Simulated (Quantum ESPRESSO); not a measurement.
# NaHO: deformation potentials from strained cells

Wanted: volume and shear deformation potentials of NaHO, with elastic constants from the same runs. The cell was relaxed beforehand at this level; its volume lies 5.7 % under that of the starting entry.

Main program and level: Quantum ESPRESSO 7.5; DFT PBEsol, scalar-relativistic, plane waves, GBRV ultrasoft pseudopotentials.

Most raw output is cut from this account.

### 1. Starting point

The structure is trigonal, space group R3m (No. 160). Conventional cell: a = 3.757 Å, b = 3.757 Å, c = 7.393 Å, α = 90.00°, β = 90.00°, γ = 120.00°. Na has 3 H at 2.23 Å and 6 O at 2.38 to 2.63 Å nearest. H has 1 O at 0.98 Å and 3 Na at 2.23 Å nearest. Nearest to O lie 4 H at 0.98 to 2.63 Å and 6 Na at 2.38 to 2.63 Å. Farther neighbours and most contacts between anions are not listed.

### 2. Ground state

The self-consistent density of the unstrained cell, on which its band runs build.

File scf.in:

```
&CONTROL
  calculation = 'scf'
  prefix      = 'x'
  outdir      = './tmp'
  pseudo_dir  = './pseudo'
  tprnfor     = .true.
  tstress     = .true.
/
&SYSTEM
  ibrav       = 0
  nat         = 3
  ntyp        = 3
  ecutwfc     = 45.0
  ecutrho     = 270.0
  occupations = 'fixed'
  nbnd        = 10
/
&ELECTRONS
  conv_thr         = 1.0d-12
  mixing_beta      = 0.7
  electron_maxstep = 100
/
ATOMIC_SPECIES
 Na     22.9898  Na.upf
 H       1.0080  H.upf
 O      15.9990  O.upf
CELL_PARAMETERS angstrom
     1.878585722    1.084601972    2.464247076
    -1.878585722    1.084601972    2.464247076
     0.000000000   -2.169203944    2.464247076
ATOMIC_POSITIONS crystal
 Na     0.017085973   0.017085973   0.017085973
 H      0.614552942   0.614552942   0.614552942
 O      0.481566085   0.481566085   0.481566085
K_POINTS automatic
 9 9 9 0 0 0
```

Started as:

```sh
$ OMP_NUM_THREADS=1 mpirun -n 4 pw.x -nk 4 -in scf.in > scf.out
```

The job ended after 4.6 s (4 MPI ranks of Arm Neoverse V2, shared host; peak memory 0.09 GiB; 18 s of CPU time).

Numbers from this step:

```yaml
free_energy: -1750.7616 eV
energy_per_atom: -583.5872 eV
volume_per_atom: 10.04 Å³
pressure: 0.03767 GPa
gap_on_the_ground_state_mesh: 3.357 eV
```

At this level the gap is 3.36 eV on the k-mesh of the self-consistent run, which can miss the band edges.

### 3. Curvature at the band edges

Central differences along 13 directions give the curvature at each extremum. Two step lengths are used, which the caption names.

File bands.in:

```
&CONTROL
  verbosity = 'high'
  calculation = 'bands'
  prefix      = 'x'
  outdir      = './tmp'
  pseudo_dir  = './pseudo'
/
&SYSTEM
  nbnd = 17
  ibrav       = 0
  nat         = 3
  ntyp        = 3
  ecutwfc     = 45.0
  ecutrho     = 270.0
  occupations = 'fixed'
/
&ELECTRONS
  diago_full_acc = .true.
  diago_thr_init = 1.0d-9
  conv_thr         = 1.0d-12
  mixing_beta      = 0.7
  electron_maxstep = 100
/
ATOMIC_SPECIES
 Na     22.9898  Na.upf
 H       1.0080  H.upf
 O      15.9990  O.upf
CELL_PARAMETERS angstrom
     1.878585722    1.084601972    2.464247076
    -1.878585722    1.084601972    2.464247076
     0.000000000   -2.169203944    2.464247076
ATOMIC_POSITIONS crystal
 Na     0.017085973   0.017085973   0.017085973
 H      0.614552942   0.614552942   0.614552942
 O      0.481566085   0.481566085   0.481566085
K_POINTS crystal
 106
   0.000000000  0.000000000  0.000000000 1
   0.002391890 -0.002391890  0.000000000 1
   0.001380958  0.001380958 -0.002761916 1
   0.003137577  0.003137577  0.003137577 1
   0.002667806 -0.000714837 -0.001952970 1
   0.000714837 -0.002667806  0.001952970 1
   0.003909923  0.000527280  0.002218602 1
  -0.000527280 -0.003909923 -0.002218602 1
      [... 98 more points cut here ...]
```

Started as:

```sh
$ OMP_NUM_THREADS=1 mpirun -n 4 pw.x -nk 4 -in bands.in > bands.out
```

Elapsed: 3.5 s, on 4 MPI ranks; peak memory 0.09 GiB; 14 s of CPU time.

Numbers from this step:

| Item | Value |
| --- | --- |
| gap | 3.357 eV |
| least direct gap at the extrema | 3.357 eV |

Principal masses from central differences at 0.008 and 0.03 1/Å; none where several bands meet, where no mass tensor could be fitted or where the gap at the point is too small for a parabola; 0.04 and 0.08 1/Å away from Γ, extrapolated to zero step, since the plane-wave count jumps with k. Band extrema:

```tsv
band	point	k1	k2	k3	valleys in the zone	degeneracy	E - E_VBM (eV)	direct gap there (eV)	m1 (m_e)	m2 (m_e)	m3 (m_e)	DOS mass of one valley (m_e)	conductivity mass (m_e)	non-parabolicity (1/eV)
conduction	Γ	0	0	0	1	1	3.357	3.357	0.407	0.407	0.476	0.429	0.428	-
valence	Γ	0	0	0	1	2	0	3.357	-	-	-	-	-	-
```

The refined gap is 3.357 eV, within a few meV of the value on the ground-state mesh.

### 4. Ground state of the strained cell: uniform, +1 %

Uniform scaling of the cell gives the volume potentials and the stiffness against it.

The cell differs from the one that the last finished run ended in (a 3.283 → 3.316 Å, b 3.283 → 3.316 Å, c 3.283 → 3.316 Å).

File relax.in:

```
&CONTROL
  calculation   = 'relax'
  prefix        = 'x'
  outdir        = './tmp'
  pseudo_dir    = './pseudo'
  tprnfor       = .true.
  tstress       = .true.
  forc_conv_thr = 1.5d-04
  etot_conv_thr = 1.0d-06
  nstep         = 40
/
&SYSTEM
  ibrav       = 0
  nat         = 3
  ntyp        = 3
  ecutwfc     = 45.0
  ecutrho     = 270.0
  occupations = 'fixed'
  nbnd        = 10
/
&ELECTRONS
  conv_thr         = 1.0d-10
  mixing_beta      = 0.7
  electron_maxstep = 100
/
&IONS
/
ATOMIC_SPECIES
 Na     22.9898  Na.upf
 H       1.0080  H.upf
 O      15.9990  O.upf
CELL_PARAMETERS angstrom
     1.897371579    1.095447992    2.488889547
    -1.897371579    1.095447992    2.488889547
     0.000000000   -2.190895984    2.488889547
ATOMIC_POSITIONS crystal
 Na     0.017085973   0.017085973   0.017085973
 H      0.614552942   0.614552942   0.614552942
 O      0.481566085   0.481566085   0.481566085
K_POINTS automatic
 6 6 6 0 0 0
```

Started as:

```sh
$ OMP_NUM_THREADS=1 mpirun -n 4 pw.x -nk 4 -in relax.in > relax.out
```

Wall time 17 s (4 MPI ranks); peak memory 0.12 GiB; 66 s of CPU time.

Relaxation path:

```tsv
step	energy less that of the first step (eV)	largest force (eV/Å)
1	0.0000	0.4504
2	-0.0002	0.4555
3	-0.0021	0.0284
4	-0.0021	0.0280
5	-0.0021	0.0274
6	-0.0022	0.0266
7	-0.0022	0.0253
8	-0.0023	0.0274
9	-0.0024	0.0278
10	-0.0026	0.0258
11	-0.0027	0.0196
12	-0.0028	0.0070
13	-0.0028	0.0041
14	-0.0028	0.0001
```

The atoms that moved most (Å):

```tsv
atom	dx	dy	dz	length
Na1	0.000	0.000	0.032	0.032
H2	0.000	0.000	-0.021	0.021
O3	0.000	0.000	-0.011	0.011
```

The relaxed structure:

```cif
data_structure
_symmetry_space_group_name_H-M 'P 1'
_symmetry_Int_Tables_number 1
_cell_length_a 3.3158
_cell_length_b 3.3158
_cell_length_c 3.3158
_cell_angle_alpha 69.810
_cell_angle_beta 69.810
_cell_angle_gamma 69.810
_cell_volume 31.04
loop_
_atom_site_label
_atom_site_type_symbol
_atom_site_fract_x
_atom_site_fract_y
_atom_site_fract_z
_atom_site_occupancy
Na1 Na 0.02137 0.02137 0.02137 1
H2 H 0.61176 0.61176 0.61176 1
O3 O 0.48007 0.48007 0.48007 1
```

A gap read on the k-mesh alone can miss the band edges.

The relaxation ends 0.9 meV an atom lower, with a largest force of 6.7e-5 eV/Å.

### 5. Strained cell: uniform, +1 %

The levels at the band extrema in this cell.

File bands.in:

```
&CONTROL
  verbosity = 'high'
  calculation   = 'bands'
  prefix        = 'x'
  outdir        = './tmp'
  pseudo_dir    = './pseudo'
/
&SYSTEM
  nbnd = 15
  ibrav       = 0
  nat         = 3
  ntyp        = 3
  ecutwfc     = 45.0
  ecutrho     = 270.0
  occupations = 'fixed'
/
&ELECTRONS
  diago_full_acc = .true.
  diago_thr_init = 1.0d-9
  conv_thr         = 1.0d-10
  mixing_beta      = 0.7
  electron_maxstep = 100
/
ATOMIC_SPECIES
 Na     22.9898  Na.upf
 H       1.0080  H.upf
 O      15.9990  O.upf
CELL_PARAMETERS angstrom
     1.897371579    1.095447992    2.488889547
    -1.897371579    1.095447992    2.488889547
     0.000000000   -2.190895984    2.488889547
ATOMIC_POSITIONS crystal
 Na     0.021373580   0.021373580   0.021373580
 H      0.611762790   0.611762790   0.611762790
 O      0.480068629   0.480068629   0.480068629
K_POINTS crystal
 2
   0.000000000  0.000000000  0.000000000 1
   0.000000000  0.000000000  0.000000000 1
```

Started as:

```sh
$ OMP_NUM_THREADS=1 mpirun -n 4 pw.x -nk 4 -in bands.in > bands.out
```

Wall time 0.99 s (4 MPI ranks); peak memory 0.12 GiB.

From the highest filled level of the list; bands 1 to 8 are filled. Levels at the listed points:

```tsv
k1	k2	k3	band 6 (eV)	band 7 (eV)	band 8 (eV)	band 9 (eV)	band 10 (eV)	band 11 (eV)
0	0	0	-3.243	0	0	3.256	13.06	13.06
0	0	0	-3.243	0	0	3.256	13.06	13.06
```

### 6. Ground state of the strained cell: uniform, -1 %

The same strain reversed: the difference of the two runs gives the linear term.

The cell differs from the one that the last finished run ended in (a 3.316 → 3.250 Å, b 3.316 → 3.250 Å, c 3.316 → 3.250 Å).

Edit relax.in of step 4 so:

```diff
@@ -32,5 +32,5 @@
 CELL_PARAMETERS angstrom
-     1.897371579    1.095447992    2.488889547
-    -1.897371579    1.095447992    2.488889547
-     0.000000000   -2.190895984    2.488889547
+     1.859799864    1.073755952    2.439604605
+    -1.859799864    1.073755952    2.439604605
+     0.000000000   -2.147511905    2.439604605
 ATOMIC_POSITIONS crystal
```

Started as:

```sh
$ OMP_NUM_THREADS=1 mpirun -n 4 pw.x -nk 4 -in relax.in > relax.out
```

Wall time 14 s (4 MPI ranks); peak memory 0.12 GiB; 56 s of CPU time.

Step by step:

```tsv
step	energy less that of the first step (eV)	largest force (eV/Å)
1	0.0000	0.4843
2	0.0003	0.4961
3	-0.0022	0.0336
4	-0.0022	0.0327
5	-0.0022	0.0317
6	-0.0023	0.0302
7	-0.0024	0.0280
8	-0.0025	0.0247
9	-0.0026	0.0198
10	-0.0027	0.0123
11	-0.0028	0.0010
12	-0.0028	0.0001
```

The atoms that moved most (Å):

```tsv
atom	dx	dy	dz	length
Na1	0.000	0.000	-0.026	0.026
H2	0.000	0.000	0.018	0.018
O3	0.000	0.000	0.008	0.008
```

Final coordinates:

```cif
data_structure
_symmetry_space_group_name_H-M 'P 1'
_symmetry_Int_Tables_number 1
_cell_length_a 3.2502
_cell_length_b 3.2502
_cell_length_c 3.2502
_cell_angle_alpha 69.810
_cell_angle_beta 69.810
_cell_angle_gamma 69.810
_cell_volume 29.23
loop_
_atom_site_label
_atom_site_type_symbol
_atom_site_fract_x
_atom_site_fract_y
_atom_site_fract_z
_atom_site_occupancy
Na1 Na 0.01351 0.01351 0.01351 1
H2 H 0.61700 0.61700 0.61700 1
O3 O 0.48269 0.48269 0.48269 1
```

The relaxation ends 0.9 meV an atom lower, with a largest force of 1.1e-4 eV/Å.

### 7. Strained cell: uniform, -1 %

Edit bands.in of step 5 so:

```diff
@@ -28,9 +28,9 @@
 CELL_PARAMETERS angstrom
-     1.897371579    1.095447992    2.488889547
-    -1.897371579    1.095447992    2.488889547
-     0.000000000   -2.190895984    2.488889547
+     1.859799864    1.073755952    2.439604605
+    -1.859799864    1.073755952    2.439604605
+     0.000000000   -2.147511905    2.439604605
 ATOMIC_POSITIONS crystal
- Na     0.021373580   0.021373580   0.021373580
- H      0.611762790   0.611762790   0.611762790
- O      0.480068629   0.480068629   0.480068629
+ Na     0.013513438   0.013513438   0.013513438
+ H      0.616996698   0.616996698   0.616996698
+ O      0.482694864   0.482694864   0.482694864
 K_POINTS crystal
```

Started as:

```sh
$ OMP_NUM_THREADS=1 mpirun -n 4 pw.x -nk 4 -in bands.in > bands.out
```

Run time: 0.99 s. Hardware: 4 MPI ranks; peak memory 0.12 GiB; 3.6 s of CPU time.

From the highest filled level of the list; bands 1 to 8 are filled. Levels at the listed points:

```tsv
k1	k2	k3	band 6 (eV)	band 7 (eV)	band 8 (eV)	band 9 (eV)	band 10 (eV)	band 11 (eV)
0	0	0	-3.225	0	0	3.465	13.26	13.26
0	0	0	-3.225	0	0	3.465	13.26	13.26
```

### 8. Ground state of the strained cell: along x, +1 %

A stretch along x gives the potentials and stresses for that axis.

The cell differs from the one that the last finished run ended in (a 3.250 → 3.294 Å, b 3.250 → 3.294 Å, c 3.250 → 3.283 Å, γ 69.8 → 70.3°).

Edit relax.in of step 6 so:

```diff
@@ -32,5 +32,5 @@
 CELL_PARAMETERS angstrom
-     1.859799864    1.073755952    2.439604605
-    -1.859799864    1.073755952    2.439604605
-     0.000000000   -2.147511905    2.439604605
+     1.897371579    1.084601972    2.464247076
+    -1.897371579    1.084601972    2.464247076
+     0.000000000   -2.169203944    2.464247076
 ATOMIC_POSITIONS crystal
```

Started as:

```sh
$ OMP_NUM_THREADS=1 mpirun -n 4 pw.x -nk 4 -in relax.in > relax.out
```

Run time: 32 s. Hardware: 4 MPI ranks; peak memory 0.12 GiB.

Relaxation path:

```tsv
step	energy less that of the first step (eV)	largest force (eV/Å)
1	0.0000	0.0313
2	0.0000	0.0332
3	-0.0001	0.0352
4	-0.0001	0.0348
5	-0.0002	0.0321
6	-0.0003	0.0269
7	-0.0004	0.0191
8	-0.0004	0.0101
9	-0.0005	0.0062
10	-0.0005	0.0058
11	-0.0005	0.0066
12	-0.0005	0.0092
13	-0.0005	0.0110
14	-0.0005	0.0105
15	-0.0005	0.0073
16	-0.0005	0.0039
```

The atoms that moved most (Å):

```tsv
atom	dx	dy	dz	length
O3	0.000	0.014	-0.005	0.015
H2	0.000	-0.014	-0.005	0.015
Na1	0.000	-0.001	0.010	0.010
```

Final coordinates:

```cif
data_structure
_symmetry_space_group_name_H-M 'P 1'
_symmetry_Int_Tables_number 1
_cell_length_a 3.2938
_cell_length_b 3.2938
_cell_length_c 3.2830
_cell_angle_alpha 69.879
_cell_angle_beta 69.879
_cell_angle_gamma 70.346
_cell_volume 30.43
loop_
_atom_site_label
_atom_site_type_symbol
_atom_site_fract_x
_atom_site_fract_y
_atom_site_fract_z
_atom_site_occupancy
Na1 Na 0.01836 0.01836 0.01862 1
H2 H 0.61174 0.61174 0.61809 1
O3 O 0.48311 0.48311 0.47650 1
```

First to last step the energy falls by 0.000 eV; the largest move, 0.015 Å, is that of O3.

### 9. Strained cell: along x, +1 %

Edit bands.in of step 7 so:

```diff
@@ -28,9 +28,9 @@
 CELL_PARAMETERS angstrom
-     1.859799864    1.073755952    2.439604605
-    -1.859799864    1.073755952    2.439604605
-     0.000000000   -2.147511905    2.439604605
+     1.897371579    1.084601972    2.464247076
+    -1.897371579    1.084601972    2.464247076
+     0.000000000   -2.169203944    2.464247076
 ATOMIC_POSITIONS crystal
- Na     0.013513438   0.013513438   0.013513438
- H      0.616996698   0.616996698   0.616996698
- O      0.482694864   0.482694864   0.482694864
+ Na     0.018358139   0.018358139   0.018617328
+ H      0.611739034   0.611739034   0.618085649
+ O      0.483107827   0.483107827   0.476502024
 K_POINTS crystal
```

Started as:

```sh
$ OMP_NUM_THREADS=1 mpirun -n 4 pw.x -nk 4 -in bands.in > bands.out
```

Elapsed: 1 s, on 4 MPI ranks; peak memory 0.12 GiB; 3.7 s of CPU time.

From the highest filled level of the list; bands 1 to 8 are filled. Levels at the listed points:

```tsv
k1	k2	k3	band 6 (eV)	band 7 (eV)	band 8 (eV)	band 9 (eV)	band 10 (eV)	band 11 (eV)
0	0	0	-3.239	-0.0139	0	3.312	13.05	13.09
0	0	0	-3.239	-0.0139	0	3.312	13.05	13.09
```

### 10. Ground state of the strained cell: along x, -1 %

The opposite sign, so that central differences cancel the even orders.

The cell differs from the one that the last finished run ended in (a 3.294 → 3.272 Å, b 3.294 → 3.272 Å, γ 70.3 → 69.3°).

Edit relax.in of step 8 so:

```diff
@@ -32,4 +32,4 @@
 CELL_PARAMETERS angstrom
-     1.897371579    1.084601972    2.464247076
-    -1.897371579    1.084601972    2.464247076
+     1.859799864    1.084601972    2.464247076
+    -1.859799864    1.084601972    2.464247076
      0.000000000   -2.169203944    2.464247076
```

Started as:

```sh
$ OMP_NUM_THREADS=1 mpirun -n 4 pw.x -nk 4 -in relax.in > relax.out
```

Wall time 22 s (4 MPI ranks); peak memory 0.12 GiB.

Step by step:

```tsv
step	energy less that of the first step (eV)	largest force (eV/Å)
1	0.0000	0.0334
2	0.0000	0.0348
3	-0.0001	0.0371
4	-0.0001	0.0364
5	-0.0002	0.0327
6	-0.0003	0.0251
7	-0.0004	0.0121
8	-0.0005	0.0067
9	-0.0005	0.0049
10	-0.0005	0.0046
11	-0.0005	0.0043
```

The atoms that moved most (Å):

```tsv
atom	dx	dy	dz	length
H2	0.000	0.015	0.003	0.015
O3	0.000	-0.014	0.004	0.014
Na1	0.000	-0.001	-0.007	0.007
```

The relaxed structure:

```cif
data_structure
_symmetry_space_group_name_H-M 'P 1'
_symmetry_Int_Tables_number 1
_cell_length_a 3.2723
_cell_length_b 3.2723
_cell_length_c 3.2830
_cell_angle_alpha 69.741
_cell_angle_beta 69.741
_cell_angle_gamma 69.271
_cell_volume 29.82
loop_
_atom_site_label
_atom_site_type_symbol
_atom_site_fract_x
_atom_site_fract_y
_atom_site_fract_z
_atom_site_occupancy
Na1 Na 0.01599 0.01599 0.01643 1
H2 H 0.61723 0.61723 0.61051 1
O3 O 0.47999 0.47999 0.48627 1
```

From the first step to the last the energy fell by 0.000 eV, and the largest move was 0.015 Å (H2).

### 11. Strained cell: along x, -1 %

Edit bands.in of step 9 so:

```diff
@@ -28,9 +28,9 @@
 CELL_PARAMETERS angstrom
-     1.897371579    1.084601972    2.464247076
-    -1.897371579    1.084601972    2.464247076
+     1.859799864    1.084601972    2.464247076
+    -1.859799864    1.084601972    2.464247076
      0.000000000   -2.169203944    2.464247076
 ATOMIC_POSITIONS crystal
- Na     0.018358139   0.018358139   0.018617328
- H      0.611739034   0.611739034   0.618085649
- O      0.483107827   0.483107827   0.476502024
+ Na     0.015994031   0.015994031   0.016431567
+ H      0.617225343   0.617225343   0.610508306
+ O      0.479985626   0.479985626   0.486265128
 K_POINTS crystal
```

Started as:

```sh
$ OMP_NUM_THREADS=1 mpirun -n 4 pw.x -nk 4 -in bands.in > bands.out
```

Elapsed: 0.98 s, on 4 MPI ranks; peak memory 0.12 GiB.

From the highest filled level of the list; bands 1 to 8 are filled. Levels at the listed points:

```tsv
k1	k2	k3	band 6 (eV)	band 7 (eV)	band 8 (eV)	band 9 (eV)	band 10 (eV)	band 11 (eV)
0	0	0	-3.244	-0.0156	0	3.389	13.12	13.26
0	0	0	-3.244	-0.0156	0	3.389	13.12	13.26
```

### 12. Ground state of the strained cell: along z, +1 %

A stretch along z gives the potentials and stresses for that axis.

The cell differs from the one that the last finished run ended in (a 3.272 → 3.302 Å, b 3.272 → 3.302 Å, c 3.283 → 3.302 Å, α 69.7 → 69.4°, β 69.7 → 69.4°).

Edit relax.in of step 10 so:

```diff
@@ -32,5 +32,5 @@
 CELL_PARAMETERS angstrom
-     1.859799864    1.084601972    2.464247076
-    -1.859799864    1.084601972    2.464247076
-     0.000000000   -2.169203944    2.464247076
+     1.878585722    1.084601972    2.488889547
+    -1.878585722    1.084601972    2.488889547
+     0.000000000   -2.169203944    2.488889547
 ATOMIC_POSITIONS crystal
```

Started as:

```sh
$ OMP_NUM_THREADS=1 mpirun -n 4 pw.x -nk 4 -in relax.in > relax.out
```

Elapsed: 15 s, on 4 MPI ranks; peak memory 0.12 GiB.

The relaxation ends 0.8 meV an atom lower, with a largest force of 0.0012 eV/Å.

[end of part 1 of 2]

[Launcher and loader lines and one remark on files are left out of these logs.]

[Logs are printed without paths, hosts, clocks, repeated set-up lines and the standing remarks that a program may print on its own settings, such as how far it seeks lower states.]

[Hosts, paths, dates, database ids (printed as entryN), source tags and the programs' standing remarks are cut or masked in the printed files.]
